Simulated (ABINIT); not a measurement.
# SnS2 (Berndtite-2T): G0W0 with ABINIT, start to end, part 3 of 3

How does a plane-wave GW calculation on SnS2 (Berndtite-2T) run from the first input to the gap?

ABINIT 10.8.3; LDA and many-body steps on it, plane waves. Known limits of the many-body steps: not at the basis limit; no spin-orbit coupling; coarse k mesh.

So far. Step 4 (Empty states on the mesh, 3×3×2 mesh, 819 bands): On this mesh the gap is 1.718 eV. The earlier step found 1.276 eV, so this mesh misses an edge. Step 5 (Screening, 3×3×2 mesh, 811 bands, screening to 375.5 eV): Local fields lower ε∞ by 13 %. On a Γ-centred mesh this coarse the value itself is usually too large, while a short band sum pulls it down.

The database entry behind the starting cell differs from later determinations by our own check (c about 0.5 % short), so it need not match the best structure at ambient conditions.

**6. Self-energy, 3×3×2 mesh, 811 bands, screening to 375.5 eV**

The self-energy is evaluated for the states that the input lists, and the levels follow from it, in one-shot runs by the linearised quasiparticle equation.

This step: G0W0 on LDA, plane waves, norm-conserving pseudopotentials.

File run.abi:

```
acell 3*1.0 Angstrom
rprim 
  3.639000000016 -0.000000000004 0.000000000000
  -1.819500000005 3.151466444388 0.000000000000
  0.000000000000 0.000000000000 5.868000000000
ntypat 2
znucl 50 16
natom 3
typat 1 2 2
xred 
  0.000000000000 0.000000000000 0.000000000000
  0.333333333333 0.666666666667 0.250000000000
  0.666666666667 0.333333333333 0.750000000000
pp_dirpath "pseudos"
pseudos "Sn.upf, S.upf"
ecut 38
ngkpt 3 3 2
nshiftk 1
shiftk 0 0 0
kptopt 1
chksymbreak 0
istwfk *1
occopt 1
irdwfk 1
optdriver 4
nband 811
gwcalctyp 0
ecutsigx 38
symsigma 1
nkptgw 2
kptgw 
  0.0000000000 0.0000000000 0.0000000000
  0.0000000000 0.0000000000 0.5000000000
bdgw 
  15 19
  16 19
ecuteps 13.8
irdscr 1
ppmodel 1
indata_prefix "in"
outdata_prefix "out"
tmpdata_prefix "tmp"
```

Started as:

```sh
$ OMP_NUM_THREADS=1 mpirun -n 8 abinit run.abi > log
```

Numbers of over 12 decimals in the logs are rounded to 6 here.

The log of the run:

```text
.Version 10.8.3 of ABINIT. v10.8.2 released Aug 2026.

 Symmetries : space group P-3 m 1 (#164); Bravais hP (primitive hexag.)
[... echo of the input left out ...]
== DATASET  1 ==================================================================
-   mpi_nproc: 8, omp_nthreads: 1 (-1 if OMP is not activated)

--- !DatasetInfo
iteration_state: {dtset: 1, }
dimensions: {natom: 3, nkpt: 6, mband: 811, nsppol: 1, nspinor: 1, nspden: 1, mpw: 5155, }
cutoff_energies: {ecut:  38.0, pawecutdg:  -1.0, }
electrons: {nelect:   3.40000000E+01, charge:   0.00000000E+00, occopt:   1.00000000E+00, tsmear:   1.00000000E-02, }

 SIGMA: Calculation of the GW corrections

 Based on a program developped by R.W. Godby, V. Olevano, G. Onida, and L. Reining.
 Incorporated in ABINIT by V. Olevano, G.-M. Rignanese, and M. Torrent.
.Using double precision arithmetic ; gwpc =  8

[... cell and pseudopotentials left out ...]
--------------------------------------------------------------------------------

 ==== K-mesh for the wavefunctions ====
 Number of points in the irreducible wedge :     6
[... list of points left out ...]
 Together with 12 symmetry operations and time-reversal symmetry
 yields    18 points in the full Brillouin Zone.

 ==== Q-mesh for screening function ====
 Number of points in the irreducible wedge :     6
[... list of points left out ...]
 Together with 12 symmetry operations and time-reversal symmetry
 yields    18 points in the full Brillouin Zone.

 vcoul_init : cutoff-mode = AUXILIARY_FUNCTION
 q-points for optical limit:   1
     1)      0.000010    0.000020    0.000030
 setmesh: FFT mesh size selected  =    36x   36x   64
          total number of points  =        82944

 Number of electrons calculated from density =   34.0000; Expected =   34.0000
 average of density, n =  0.074868
 r_s =    1.4719
 omega_plasma =   26.3939 [eV]

 === KS Band Gaps ===
  >>>> For spin  1
   Minimum direct gap =   1.7180 [eV], located at k-point      :   0.0000  0.0000  0.0000
   Fundamental gap    =   1.7180 [eV], Top of valence bands at :   0.0000  0.0000  0.0000
                                       Bottom of conduction at :   0.0000  0.0000  0.0000
 SIGMA fundamental parameters:
 PLASMON POLE MODEL  1
 number of plane-waves for SigmaX                 5155
 number of plane-waves for SigmaC and W           1099
 number of plane-waves for wavefunctions          5155
 number of bands                                   811
 number of independent spin polarizations            1
 number of spinorial components                      1
 number of k-points in IBZ                           6
 number of q-points in IBZ                           6
 number of symmetry operations                      12
 number of k-points in BZ                           18
 number of q-points in BZ                           18
 number of frequencies for dSigma/dE                 9
 frequency step for dSigma/dE [eV]                0.25
 number of omega for Sigma on real axis              0
 max omega for Sigma on real axis  [eV]           0.00
 zcut for avoiding poles [eV]                     0.10

 EPSILON^-1 parameters (SCR file):
 dimension of the eps^-1 matrix on file           1099
 dimension of the eps^-1 matrix used              1099
 number of plane-waves for wavefunctions          5155
 number of bands                                   811
 number of q-points in IBZ                           6
 number of frequencies                               2
 number of real frequencies                          1
 number of imag frequencies                          1

 matrix elements of self-energy operator (all in [eV])

 Perturbative Calculation

--- !SelfEnergy_ee
iteration_state: {dtset: 1, }
kpoint     : [   0.000,    0.000,    0.000, ]
spin       : 1
KS_gap     :    1.718
QP_gap     :    2.860
Delta_QP_KS:    1.142
data: !SigmaeeData |
     Band     E0 <VxcDFT>   SigX SigC(E0)      Z dSigC/dE  Sig(E)    E-E0       E
       15   4.298 -13.575 -16.272   1.646   0.767  -0.304 -14.381  -0.805   3.492
       16   4.298 -13.575 -16.272   1.646   0.767  -0.304 -14.381  -0.805   3.492
       17   4.679 -13.408 -16.030   1.513   0.768  -0.301 -14.261  -0.853   3.826
       18   6.397 -13.337  -8.914  -4.058   0.793  -0.261 -13.048   0.289   6.686
       19   8.122 -11.336  -6.319  -4.549   0.805  -0.243 -10.960   0.376   8.498

--- !SelfEnergy_ee
iteration_state: {dtset: 1, }
kpoint     : [   0.000,    0.000,    0.500, ]
spin       : 1
KS_gap     :    3.188
QP_gap     :    4.278
Delta_QP_KS:    1.091
data: !SigmaeeData |
     Band     E0 <VxcDFT>   SigX SigC(E0)      Z dSigC/dE  Sig(E)    E-E0       E
       16   4.442 -13.691 -16.347   1.602   0.767  -0.303 -14.500  -0.809   3.633
       17   4.442 -13.691 -16.347   1.602   0.767  -0.303 -14.500  -0.809   3.633
       18   7.629 -14.064  -9.461  -4.244   0.784  -0.275 -13.782   0.282   7.911
       19   8.197 -11.561  -6.500  -4.580   0.804  -0.244 -11.174   0.387   8.584

== END DATASET(S) ==============================================================
================================================================================

 -outvars: echo values of variables after computation  --------
           etotal      0.0000000000E+00
            nband         811
             nkpt           6
          spgroup         164
 [... the other variables as echoed above ...]

 Calculation completed.
```

It took 4.2 min on 8 MPI ranks of Arm Neoverse V2, shared host; peak memory 7.5 GiB.

Numbers from this step:

```
G0W0 gap on the points computed              : 2.86 eV
starting gap on the mesh                     : 1.718 eV
k of the valence top                         : 0, 0, 0
k of the conduction bottom                   : 0, 0, 0
Z at the valence top                         : 0.768
Z at the conduction bottom                   : 0.793
least direct G0W0 gap on the computed points : 2.86 eV
```

The gap on the mesh goes from 1.72 eV to 2.86 eV, a correction of +1.14 eV. The start differs from the 1.28 eV found before because the two sample other k points.

Limits: finite bands, cutoff and mesh; no spin-orbit coupling; coarse k mesh. v1 is the top filled band, c1 the lowest empty one. The levels before and after the correction (eV, zero at the valence-band top of each column):

|  | conduction bottom | valence top |
| --- | --- | --- |
| Kohn-Sham | 1.72 | 0.00 |
| G0W0 | 2.86 | 0.00 |

|  | level | energy (eV) |
| --- | --- | --- |
| Kohn-Sham | Γ v3-v2 | -0.381 |
| Kohn-Sham | Γ v1 | 0.000 |
| Kohn-Sham | Γ c1 | 1.718 |
| Kohn-Sham | Γ c2 | 3.443 |
| G0W0 | Γ v3-v2 | -0.334 |
| G0W0 | Γ v1 | 0.000 |
| G0W0 | Γ c1 | 2.860 |
| G0W0 | Γ c2 | 4.672 |

**7. Where the time went**

Times are wall times on 8 MPI ranks of Arm Neoverse V2, shared host, good to a factor of about two.

| step | time | share | memory (GiB) |
| --- | --- | --- | --- |
| ground state | 12 s | 2 % | 0.66 |
| bands along the symmetry lines | 18 s | 3 % | 0.67 |
| empty states on the mesh | 88 s | 12 % | 11 |
| screening | 5.8 min | 48 % | 4.8 |
| self-energy | 4.2 min | 35 % | 7.5 |

**8. Summary of results**

```yaml
lda_gap: 1.23 eV, indirect
g0w0_gap_on_the_mesh: 2.86 eV
g0w0_gap_over_the_zone_rigid_shift: 2.37 eV
gw_settings: 3×3×2 mesh, 811 bands, screening to 375.5 eV, Godby-Needs plasmon pole
known_limits: not at the basis limit; no spin-orbit coupling; coarse k mesh
```

G0W0 moves the gap on the mesh from 1.72 eV to 2.86 eV (+1.14 eV), with Z of 0.77 and 0.79 at the edges. The mesh misses the band edges by 0.49 eV in all; a rigid shift gives 2.37 eV for the zone. Local fields lower the RPA ε∞ on this mesh from 14.75 to 12.77; a Γ-centred mesh this coarse tends to raise both, most where the direct gap is narrow, while a short band sum lowers them. Only 2 of the mesh's irreducible points were corrected, so a valley elsewhere could overtake. Bands and cutoff are finite, so the gap is not at the basis limit. The miss can reach some tenths of an eV and take either sign; the mesh is an error of its own. In the G0W0 run levels were corrected at 2 k points alone, so a gap called «on the mesh» is the least over those, and an edge elsewhere would be missed. A denser mesh or path gives a starting gap of 1.23 eV: the GW mesh misses a band edge, so its gaps are not the fundamental one. The 3×3×2 mesh is coarse for this cell, which bears on the long-range parts of exchange and screening. The many-body steps are scalar-relativistic: spin-orbit coupling is not in them.

[Paths, hosts, dates, memory and timing lines, banners, echoed tables and standing remarks are left out of the program output.]

[Logs are printed without paths, hosts, clocks, repeated set-up lines and the standing remarks that a program may print on its own settings, such as how far it seeks lower states.]

[Runs of the session that timed out or met a known fault of the program may be left out.]

[Hosts, paths, dates, database ids (printed as entryN), source tags and the programs' standing remarks are cut or masked in the printed files.]

[G0W0 gaps are taken among the corrected bands and points alone; a level outside them can change the order at an edge.]

[Where the unnamed code stands beside ABINIT at settings called matched, ABINIT's density can come from a denser mesh and the files from another edition; pairs whose starting gaps differed by over 0.03 eV were left out, so agreement reads better than it is.]
